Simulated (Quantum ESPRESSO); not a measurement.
# MnGa4: magnetism against volume

Wanted: the trend of the moments of MnGa4 with volume.

Method: PBE; plane waves with GBRV 1.5 PBE potentials, no spin-orbit coupling, in Quantum ESPRESSO 7.5.

**1. The structure**

The structure is cubic, space group Im-3m (No. 229). Conventional cell: a = 5.544 Å, b = 5.544 Å, c = 5.544 Å, α = 90.00°, β = 90.00°, γ = 90.00°. Mn has 8 Ga at 2.40 Å nearest. Ga has 2 Mn at 2.40 Å nearest. Farther neighbours are not listed.

As a file:

```cif
data_structure
_symmetry_space_group_name_H-M 'Im-3m'
_symmetry_Int_Tables_number 229
_cell_length_a 5.5437
_cell_length_b 5.5437
_cell_length_c 5.5437
_cell_angle_alpha 90.000
_cell_angle_beta 90.000
_cell_angle_gamma 90.000
_cell_volume 170.38
loop_
_atom_site_label
_atom_site_type_symbol
_atom_site_symmetry_multiplicity
_atom_site_Wyckoff_symbol
_atom_site_fract_x
_atom_site_fract_y
_atom_site_fract_z
_atom_site_occupancy
Mn1 Mn 2 a 0.00000 0.00000 0.00000 1
Ga1 Ga 8 c 0.25000 0.25000 0.75000 1
```

The cell comes from Materials Project 2023-11-01, a database of computed structures, and need not be the stable phase.

**2. Volume 0.92, ferro +**

All lengths scale alike; the factor is that of the volume. Atoms keep their fractional places. Seeded atoms are those given a starting moment.

File pw.in:

```
&CONTROL
  calculation = 'scf'
  prefix = 'pwscf'
  outdir = './tmp'
  pseudo_dir = './pseudo'
  disk_io = 'nowf'
  tprnfor = .true.
  tstress = .true.
/
&SYSTEM
  ibrav = 0
  celldm(1) = 8
  nat = 5
  ntyp = 2
  ecutwfc = 40
  ecutrho = 280
  nbnd = 59
  occupations = 'smearing'
  smearing = 'fd'
  degauss = 0.00367493
  nspin = 2
  starting_magnetization(1) = 0.2333
  starting_magnetization(2) = 0
/
&ELECTRONS
  conv_thr = 1d-08
  electron_maxstep = 150
  mixing_beta = 0.3
/
ATOMIC_SPECIES
Mn     54.9380 mn_pbe_v1.5.uspp.F.UPF
Ga     69.7230 ga_pbe_v1.4.uspp.F.UPF
CELL_PARAMETERS alat
  -0.6368103817504    0.6368103817504    0.6368103817504
   0.6368103817504   -0.6368103817504    0.6368103817504
   0.6368103817504    0.6368103817504   -0.6368103817504
ATOMIC_POSITIONS crystal
Mn      0.0000000000    0.0000000000    0.0000000000
Ga      0.0000000000    0.0000000000    0.5000000000
Ga      0.0000000000    0.5000000000    0.0000000000
Ga      0.5000000000    0.0000000000    0.0000000000
Ga      0.5000000000    0.5000000000    0.5000000000
K_POINTS automatic
8 8 8 0 0 0
```

The run is started by

```
$ OMP_NUM_THREADS=1 mpirun -n 4 pw.x -nk 4 -in pw.in > pw.out
```

What it wrote:

```text
Program PWSCF v.7.5 starts

     Message from routine setup:
     using ibrav=0 with symmetry is DISCOURAGED, use correct ibrav instead

     K-points division:     npool     =       4
     Subspace diagonalization in iterative solution of the eigenvalue problem:

     bravais-lattice index     =            0
     lattice parameter (alat)  =       8.0000  a.u.
     unit-cell volume          =     528.8839 (a.u.)^3
     number of atoms/cell      =            5
     number of atomic types    =            2
     number of electrons       =        91.00
     number of Kohn-Sham states=           59
     kinetic-energy cutoff     =      40.0000  Ry
     charge density cutoff     =     280.0000  Ry
     scf convergence threshold =      1.0E-08
     mixing beta               =       0.3000
     number of iterations used =            8  plain     mixing
     Exchange-correlation=  SLA  PW   PBX  PBC
                           (   1   4   3   4   0   0   0)

     celldm(1)=   8.000000  celldm(2)=   0.000000  celldm(3)=   0.000000
     celldm(4)=   0.000000  celldm(5)=   0.000000  celldm(6)=   0.000000

     crystal axes: (cart. coord. in units of alat)
               a(1) = (  -0.636810   0.636810   0.636810 )
               a(2) = (   0.636810  -0.636810   0.636810 )
               a(3) = (   0.636810   0.636810  -0.636810 )

     reciprocal axes: (cart. coord. in units 2 pi/alat)
               b(1) = ( -0.000000  0.785163  0.785163 )
               b(2) = (  0.785163 -0.000000  0.785163 )
               b(3) = (  0.785163  0.785163  0.000000 )

     PseudoPot. # 1 for Mn read from file:
     mn_pbe_v1.5.uspp.F.UPF
     Pseudo is Ultrasoft + core correction, Zval = 15.0

     PseudoPot. # 2 for Ga read from file:
     ga_pbe_v1.4.uspp.F.UPF
     Pseudo is Ultrasoft + core correction, Zval = 19.0

     atomic species   valence    mass     pseudopotential
     Mn               15.00    54.93800     Mn( 1.00)
     Ga               19.00    69.72300     Ga( 1.00)

     Starting magnetic structure
     atomic species   magnetization
     Mn              0.233
     Ga              0.000

     48 Sym. Ops., with inversion, found

   Cartesian axes

     site n.     atom                  positions (alat units)
         1        Mn     tau(   1) = (   0.0000000   0.0000000   0.0000000  )
         2        Ga     tau(   2) = (   0.3184052   0.3184052  -0.3184052  )
         3        Ga     tau(   3) = (   0.3184052  -0.3184052   0.3184052  )
         4        Ga     tau(   4) = (  -0.3184052   0.3184052   0.3184052  )
         5        Ga     tau(   5) = (   0.3184052   0.3184052   0.3184052  )

     number of k points=    29  Fermi-Dirac smearing, width (Ry)=  0.0037
                       cart. coord. in units 2pi/alat
        k(    1) = (   0.0000000   0.0000000   0.0000000), wk =   0.0019531
        k(    2) = (   0.0981454   0.0981454   0.0000000), wk =   0.0234375
        k(    3) = (   0.1962908   0.1962908   0.0000000), wk =   0.0234375
        k(    4) = (   0.2944362   0.2944362   0.0000000), wk =   0.0234375
        k(    5) = (  -0.3925815  -0.3925815   0.0000000), wk =   0.0117188
        [... 24 further k-points ...]

     Dense  grid:    41907 G-vectors     FFT dimensions: (  48,  48,  48)

     Smooth grid:    18053 G-vectors     FFT dimensions: (  36,  36,  36)

     Check: negative core charge=   -0.000019
     Generating pointlists ...
     new r_m :   0.2275 (alat units)  1.8199 (a.u.) for type    1
     new r_m :   0.2275 (alat units)  1.8199 (a.u.) for type    2

     Initial potential from superposition of free atoms

     starting charge      86.4999, renormalised to      91.0000
     Starting wfcs are   61 randomized atomic wfcs

     Self-consistent Calculation

     iteration #  1     ecut=    40.00 Ry     beta= 0.30
     Davidson diagonalization with overlap
     ethr =  1.00E-02,  avg # of iterations =  5.7

     total energy              =   -1864.88544641 Ry
     estimated scf accuracy    <      31.44791637 Ry

     total magnetization       =     1.43 Bohr mag/cell
     absolute magnetization    =     2.22 Bohr mag/cell

     iteration #  2     ecut=    40.00 Ry     beta= 0.30
     Davidson diagonalization with overlap
     ethr =  1.00E-02,  avg # of iterations =  2.1

     total energy              =   -1872.58572763 Ry
     estimated scf accuracy    <       0.34387286 Ry

     total magnetization       =     0.92 Bohr mag/cell
     absolute magnetization    =     2.02 Bohr mag/cell

     [... further iterations left out ...]

     iteration # 13     ecut=    40.00 Ry     beta= 0.30
     Davidson diagonalization with overlap
     ethr =  1.79E-08,  avg # of iterations =  1.9

     total energy              =   -1872.60866198 Ry
     estimated scf accuracy    <       0.00000041 Ry

     total magnetization       =     0.62 Bohr mag/cell
     absolute magnetization    =     0.74 Bohr mag/cell

     iteration # 14     ecut=    40.00 Ry     beta= 0.30
     Davidson diagonalization with overlap
     ethr =  4.53E-10,  avg # of iterations =  4.5

     Magnetic moment per site  (integrated on atomic sphere of radius R)
     atom   1 (R=0.227)  charge= 13.2078  magn=  0.5794
     atom   2 (R=0.227)  charge= 16.8834  magn= -0.0045
     atom   3 (R=0.227)  charge= 16.8834  magn= -0.0045
     atom   4 (R=0.227)  charge= 16.8834  magn= -0.0045
     atom   5 (R=0.227)  charge= 16.8834  magn= -0.0045

     End of self-consistent calculation

     [... lines left out ...]
     the Fermi energy is    13.8231 ev

!    total energy              =   -1872.60866238 Ry
     estimated scf accuracy    <          8.3E-09 Ry
     smearing contrib. (-TS)   =      -0.00118822 Ry
     internal energy E=F+TS    =   -1872.60747416 Ry

     The total energy is F=E-TS. E is the sum of the following terms:
     one-electron contribution =   -1443.09481865 Ry
     hartree contribution      =     765.84420351 Ry
     xc contribution           =    -221.05293578 Ry
     ewald contribution        =    -974.30392324 Ry

     total magnetization       =     0.61 Bohr mag/cell
     absolute magnetization    =     0.74 Bohr mag/cell

     convergence has been achieved in  14 iterations

     Forces acting on atoms (cartesian axes, Ry/au):

     atom    1 type  1   force =    -0.00000000   -0.00000000    0.00000000
     atom    2 type  2   force =    -0.00000000   -0.00000000    0.00000000
     atom    3 type  2   force =     0.00000000    0.00000000    0.00000000
     atom    4 type  2   force =    -0.00000000   -0.00000000   -0.00000000
     atom    5 type  2   force =    -0.00000000   -0.00000000    0.00000000

     Total force =     0.000000     Total SCF correction =     0.000000

     Computing stress (Cartesian axis) and pressure

          total   stress  (Ry/bohr**3)                   (kbar)     P=      124.79
   0.00084831   0.00000000   0.00000000          124.79        0.00        0.00
   0.00000000   0.00084831   0.00000000            0.00      124.79        0.00
   0.00000000   0.00000000   0.00084831            0.00        0.00      124.79

=------------------------------------------------------------------------------=
   JOB DONE.
=------------------------------------------------------------------------------=
```

Run time: 66 s. Hardware: 4 MPI ranks of Arm Neoverse V1, shared host; peak memory 0.55 GiB.

Spin moment in the atom's sphere by atom:

| atom | spin moment in the atom's sphere (μB) |
| --- | --- |
| Mn1 | 0.579 |
| Ga2 | -0.004 |
| Ga3 | -0.004 |
| Ga4 | -0.004 |
| Ga5 | -0.004 |

This step gave:

| Quantity | Value |
| --- | --- |
| smearing term TS | 0.01617 eV |
| pressure | 12.48 GPa |
| magnetization | 0.615 μB |
| absolute magnetization | 0.741 μB |
| final state | ferromagnetic |

**3. Volume 0.92, antiferro q=(1/2,1/2,1/2) +-**

The wavevector q is in fractions of the reciprocal vectors of the crystal's primitive cell, as the cells of these inputs are built from it; moments change sign between cells as cos(2π q·R).

File pw.in:

```
&CONTROL
  calculation = 'scf'
  prefix = 'pwscf'
  outdir = './tmp'
  pseudo_dir = './pseudo'
  disk_io = 'nowf'
  tprnfor = .true.
  tstress = .true.
/
&SYSTEM
  ibrav = 0
  celldm(1) = 8
  nat = 10
  ntyp = 3
  ecutwfc = 40
  ecutrho = 280
  nbnd = 110
  occupations = 'smearing'
  smearing = 'fd'
  degauss = 0.00367493
  nspin = 2
  starting_magnetization(1) = 0.2333
  starting_magnetization(2) = -0.2333
  starting_magnetization(3) = 0
/
&ELECTRONS
  conv_thr = 2d-08
  electron_maxstep = 150
  mixing_beta = 0.3
/
ATOMIC_SPECIES
Mn1    54.9380 mn_pbe_v1.5.uspp.F.UPF
Mn2    54.9380 mn_pbe_v1.5.uspp.F.UPF
Ga     69.7230 ga_pbe_v1.4.uspp.F.UPF
CELL_PARAMETERS alat
  -1.2736207635008    1.2736207635008    1.2736207635008
   0.0000000000000    0.0000000000000    1.2736207635008
   0.0000000000000    1.2736207635008    0.0000000000000
ATOMIC_POSITIONS crystal
Mn1     0.0000000000    0.0000000000    0.0000000000
Mn2     0.5000000000    0.0000000000    0.0000000000
Ga      0.7500000000    0.0000000000    0.5000000000
Ga      0.2500000000    0.0000000000    0.5000000000
Ga      0.7500000000    0.5000000000    0.0000000000
Ga      0.2500000000    0.5000000000    0.0000000000
Ga      0.2500000000    0.0000000000    0.0000000000
Ga      0.7500000000    0.0000000000    0.0000000000
Ga      0.7500000000    0.5000000000    0.5000000000
Ga      0.2500000000    0.5000000000    0.5000000000
K_POINTS automatic
4 8 8 0 0 0
```

What it wrote:

```text
     [... lines left out ...]
Program PWSCF v.7.5 starts
     [... lines left out ...]
     number of atoms/cell      =           10
     [... lines left out ...]
     number of electrons       =       182.00
     number of Kohn-Sham states=          110
     kinetic-energy cutoff     =      40.0000  Ry
     charge density cutoff     =     280.0000  Ry
     scf convergence threshold =      2.0E-08
     [... lines left out ...]
     48 Sym. Ops., with inversion, found
     [... lines left out ...]
     number of k points=    19  Fermi-Dirac smearing, width (Ry)=  0.0037
     [... lines left out ...]
     iteration # 15     ecut=    40.00 Ry     beta= 0.30
     [... lines left out ...]
     Magnetic moment per site  (integrated on atomic sphere of radius R)
     atom   1 (R=0.227)  charge= 13.2027  magn=  0.9237
     atom   2 (R=0.227)  charge= 13.2028  magn= -0.9237
     atom   3 (R=0.227)  charge= 16.8833  magn= -0.0000
     atom   4 (R=0.227)  charge= 16.8833  magn= -0.0000
     atom   5 (R=0.227)  charge= 16.8833  magn= -0.0000
     atom   6 (R=0.227)  charge= 16.8833  magn= -0.0000
     atom   7 (R=0.227)  charge= 16.8834  magn= -0.0000
     atom   8 (R=0.227)  charge= 16.8834  magn= -0.0000
     atom   9 (R=0.227)  charge= 16.8834  magn= -0.0000
     atom  10 (R=0.227)  charge= 16.8834  magn= -0.0000
     [... lines left out ...]
     the Fermi energy is    13.8172 ev
!    total energy              =   -3745.22126562 Ry
     estimated scf accuracy    <       0.00000001 Ry
     smearing contrib. (-TS)   =      -0.00118173 Ry
     [... lines left out ...]
     total magnetization       =    -0.00 Bohr mag/cell
     absolute magnetization    =     2.37 Bohr mag/cell
     convergence has been achieved in  15 iterations
     [... lines left out ...]
     Total force =     0.000211     Total SCF correction =     0.000411
     [... lines left out ...]
          total   stress  (Ry/bohr**3)                   (kbar)     P=      127.25
     [... lines left out ...]
```

Wall time 5.1 min (4 MPI ranks); peak memory 1.1 GiB; 20 min of CPU time.

Spin moment in the atom's sphere by atom:

| atom | spin moment in the atom's sphere (μB) |
| --- | --- |
| Mn1 | 0.924 |
| Mn2 | -0.924 |
| Ga3 | 0.000 |
| Ga4 | 0.000 |
| Ga5 | 0.000 |
| Ga6 | 0.000 |
| Ga7 | 0.000 |
| Ga8 | 0.000 |
| Ga9 | 0.000 |
| Ga10 | 0.000 |

This step gave:

```yaml
smearing_term_ts: 0.01608 eV
pressure: 12.73 GPa
magnetization: 0 μB
absolute_magnetization: 2.372 μB
final_state: antiferromagnetic
```

**4. Volume 0.92, no spin polarisation**

File pw.in:

```
&CONTROL
  calculation = 'scf'
  prefix = 'pwscf'
  outdir = './tmp'
  pseudo_dir = './pseudo'
  disk_io = 'nowf'
  tprnfor = .true.
  tstress = .true.
/
&SYSTEM
  ibrav = 0
  celldm(1) = 8
  nat = 5
  ntyp = 2
  ecutwfc = 40
  ecutrho = 280
  nbnd = 57
  occupations = 'smearing'
  smearing = 'fd'
  degauss = 0.00367493
/
&ELECTRONS
  conv_thr = 1d-08
  electron_maxstep = 150
  mixing_beta = 0.3
/
ATOMIC_SPECIES
Mn     54.9380 mn_pbe_v1.5.uspp.F.UPF
Ga     69.7230 ga_pbe_v1.4.uspp.F.UPF
CELL_PARAMETERS alat
  -0.6368103817504    0.6368103817504    0.6368103817504
   0.6368103817504   -0.6368103817504    0.6368103817504
   0.6368103817504    0.6368103817504   -0.6368103817504
ATOMIC_POSITIONS crystal
Mn      0.0000000000    0.0000000000    0.0000000000
Ga      0.0000000000    0.0000000000    0.5000000000
Ga      0.0000000000    0.5000000000    0.0000000000
Ga      0.5000000000    0.0000000000    0.0000000000
Ga      0.5000000000    0.5000000000    0.5000000000
K_POINTS automatic
8 8 8 0 0 0
```

What it wrote:

```text
     [... lines left out ...]
Program PWSCF v.7.5 starts
     [... lines left out ...]
     number of atoms/cell      =            5
     [... lines left out ...]
     number of electrons       =        91.00
     number of Kohn-Sham states=           57
     kinetic-energy cutoff     =      40.0000  Ry
     charge density cutoff     =     280.0000  Ry
     scf convergence threshold =      1.0E-08
     [... lines left out ...]
     48 Sym. Ops., with inversion, found
     [... lines left out ...]
     number of k points=    29  Fermi-Dirac smearing, width (Ry)=  0.0037
     [... lines left out ...]
     iteration # 13     ecut=    40.00 Ry     beta= 0.30
     [... lines left out ...]
     the Fermi energy is    13.8875 ev
!    total energy              =   -1872.60725814 Ry
     estimated scf accuracy    <          4.0E-09 Ry
     smearing contrib. (-TS)   =      -0.00233590 Ry
     [... lines left out ...]
     convergence has been achieved in  13 iterations
     [... lines left out ...]
     Total force =     0.000000     Total SCF correction =     0.000000
     [... lines left out ...]
          total   stress  (Ry/bohr**3)                   (kbar)     P=      124.43
     [... lines left out ...]
```

Elapsed: 33 s, on 4 MPI ranks; peak memory 0.45 GiB; 2.2 min of CPU time.

This step gave:

* smearing term TS: 0.03178 eV
* pressure: 12.44 GPa
* final state: non-magnetic (no spin polarisation)

**5. Volume 1.08, ferro +**

pw.in: that of step 4 with these lines changed.

```diff
@@ -16,3 +16,3 @@
   ecutrho = 280
-  nbnd = 57
+  nbnd = 59
   occupations = 'smearing'
@@ -20,2 +20,5 @@
   degauss = 0.00367493
+  nspin = 2
+  starting_magnetization(1) = 0.2333
+  starting_magnetization(2) = 0
 /
@@ -30,5 +33,5 @@
 CELL_PARAMETERS alat
-  -0.6368103817504    0.6368103817504    0.6368103817504
-   0.6368103817504   -0.6368103817504    0.6368103817504
-   0.6368103817504    0.6368103817504   -0.6368103817504
+  -0.6717723292914    0.6717723292914    0.6717723292914
+   0.6717723292914   -0.6717723292914    0.6717723292914
+   0.6717723292914    0.6717723292914   -0.6717723292914
 ATOMIC_POSITIONS crystal
```

What it wrote:

```text
     [... lines left out ...]
Program PWSCF v.7.5 starts
     [... lines left out ...]
     number of atoms/cell      =            5
     [... lines left out ...]
     number of electrons       =        91.00
     number of Kohn-Sham states=           59
     kinetic-energy cutoff     =      40.0000  Ry
     charge density cutoff     =     280.0000  Ry
     scf convergence threshold =      1.0E-08
     [... lines left out ...]
     48 Sym. Ops., with inversion, found
     [... lines left out ...]
     number of k points=    29  Fermi-Dirac smearing, width (Ry)=  0.0037
     [... lines left out ...]
     iteration # 17     ecut=    40.00 Ry     beta= 0.30
     [... lines left out ...]
     Magnetic moment per site  (integrated on atomic sphere of radius R)
     atom   1 (R=0.240)  charge= 13.3378  magn=  0.8007
     atom   2 (R=0.240)  charge= 17.0422  magn= -0.0161
     atom   3 (R=0.240)  charge= 17.0422  magn= -0.0161
     atom   4 (R=0.240)  charge= 17.0422  magn= -0.0161
     atom   5 (R=0.240)  charge= 17.0422  magn= -0.0161
     [... lines left out ...]
     the Fermi energy is    11.2453 ev
!    total energy              =   -1872.63134977 Ry
     estimated scf accuracy    <          2.8E-09 Ry
     smearing contrib. (-TS)   =      -0.00117128 Ry
     [... lines left out ...]
     total magnetization       =     0.71 Bohr mag/cell
     absolute magnetization    =     1.01 Bohr mag/cell
     convergence has been achieved in  17 iterations
     [... lines left out ...]
     Total force =     0.000000     Total SCF correction =     0.000000
     [... lines left out ...]
          total   stress  (Ry/bohr**3)                   (kbar)     P=      -47.08
     [... lines left out ...]
```

It took 95 s on 4 MPI ranks; peak memory 0.6 GiB.

Numbers from this step:

- smearing term TS: 0.01594 eV
- pressure: -4.708 GPa
- magnetization: 0.712 μB
- absolute magnetization: 1.013 μB
- final state: ferromagnetic
- largest moment: 0.8007 μB

**6. Trends**

The runs not shown differ from these in the moved quantity alone.

States, by row:

| volume | ferro + | antiferro q=(1/2,1/2,1/2) +- | no spin polarisation |
| --- | --- | --- | --- |
| 0.92 | ferromagnetic | antiferromagnetic | non-magnetic |
| 0.96 | ferromagnetic | antiferromagnetic | non-magnetic |
| 1 | ferromagnetic | antiferromagnetic | non-magnetic |
| 1.04 | ferromagnetic | antiferromagnetic | non-magnetic |
| 1.08 | ferromagnetic | antiferromagnetic | non-magnetic |

Largest site moment against volume:

| volume (factor) | ferro + (μB) | antiferro q=(1/2,1/2,1/2) +- (μB) |
| --- | --- | --- |
| 0.9200 | 0.579 | 0.924 |
| 0.9600 | 0.632 | 1.03 |
| 1.0000 | 0.685 | 1.14 |
| 1.0400 | 0.740 | 1.26 |
| 1.0800 | 0.801 | 1.39 |

The energy less that of the parallel start by volume; values in meV a seeded atom:

| volume (factor) | antiferro q=(1/2,1/2,1/2) +- | no spin polarisation |
| --- | --- | --- |
| 0.9200 | -26.8 | 19.1 |
| 0.9600 | -33.5 | 24.8 |
| 1.0000 | -41.2 | 31.0 |
| 1.0400 | -50.2 | 37.6 |
| 1.0800 | -60.8 | 44.9 |

Table of energy over the lowest by volume; values in meV an atom:

| volume (factor) | ferro + | antiferro q=(1/2,1/2,1/2) +- | no spin polarisation |
| --- | --- | --- | --- |
| 0.9200 | 81.6 | 76.2 | 85.4 |
| 0.9600 | 36.9 | 30.2 | 41.8 |
| 1.0000 | 14.4 | 6.20 | 20.6 |
| 1.0400 | 10.0 | 0 | 17.6 |
| 1.0800 | 19.9 | 7.68 | 28.8 |

**7. Summary of results**

| Item | Value |
| --- | --- |
| moment, parallel start | 0.579 to 0.801 μB |
| states met from these starts | antiferromagnetic and ferromagnetic |

The moment of the parallel start goes from 0.579 μB at 0.92 to 0.801 μB at 1.08. The net moment of the cell goes from 0.615 to 0.712 μB. The radius of the spheres follows the nearest distance, so part of the change of the site moments is the spheres'. The largest moment of the start antiferro q=(1/2,1/2,1/2) +- lies between 0.924 and 1.39 μB. The start antiferro q=(1/2,1/2,1/2) +- lies under the parallel one at every finished point, by 26.8 to 60.8 meV a seeded atom.

[Logs and program files are shortened in this print: banners, set-up blocks, solver, clock and traceback lines can be left out without a mark of their own.]

[Logs are printed without paths, hosts, clocks, repeated set-up lines and the standing remarks that a program may print on its own settings, such as how far it seeks lower states.]

[Hosts, paths, dates, database ids (printed as entryN), source tags and the programs' standing remarks are cut or masked in the printed files.]

[Where a cell is said to come from a database of computed structures, the database is the Materials Project.]
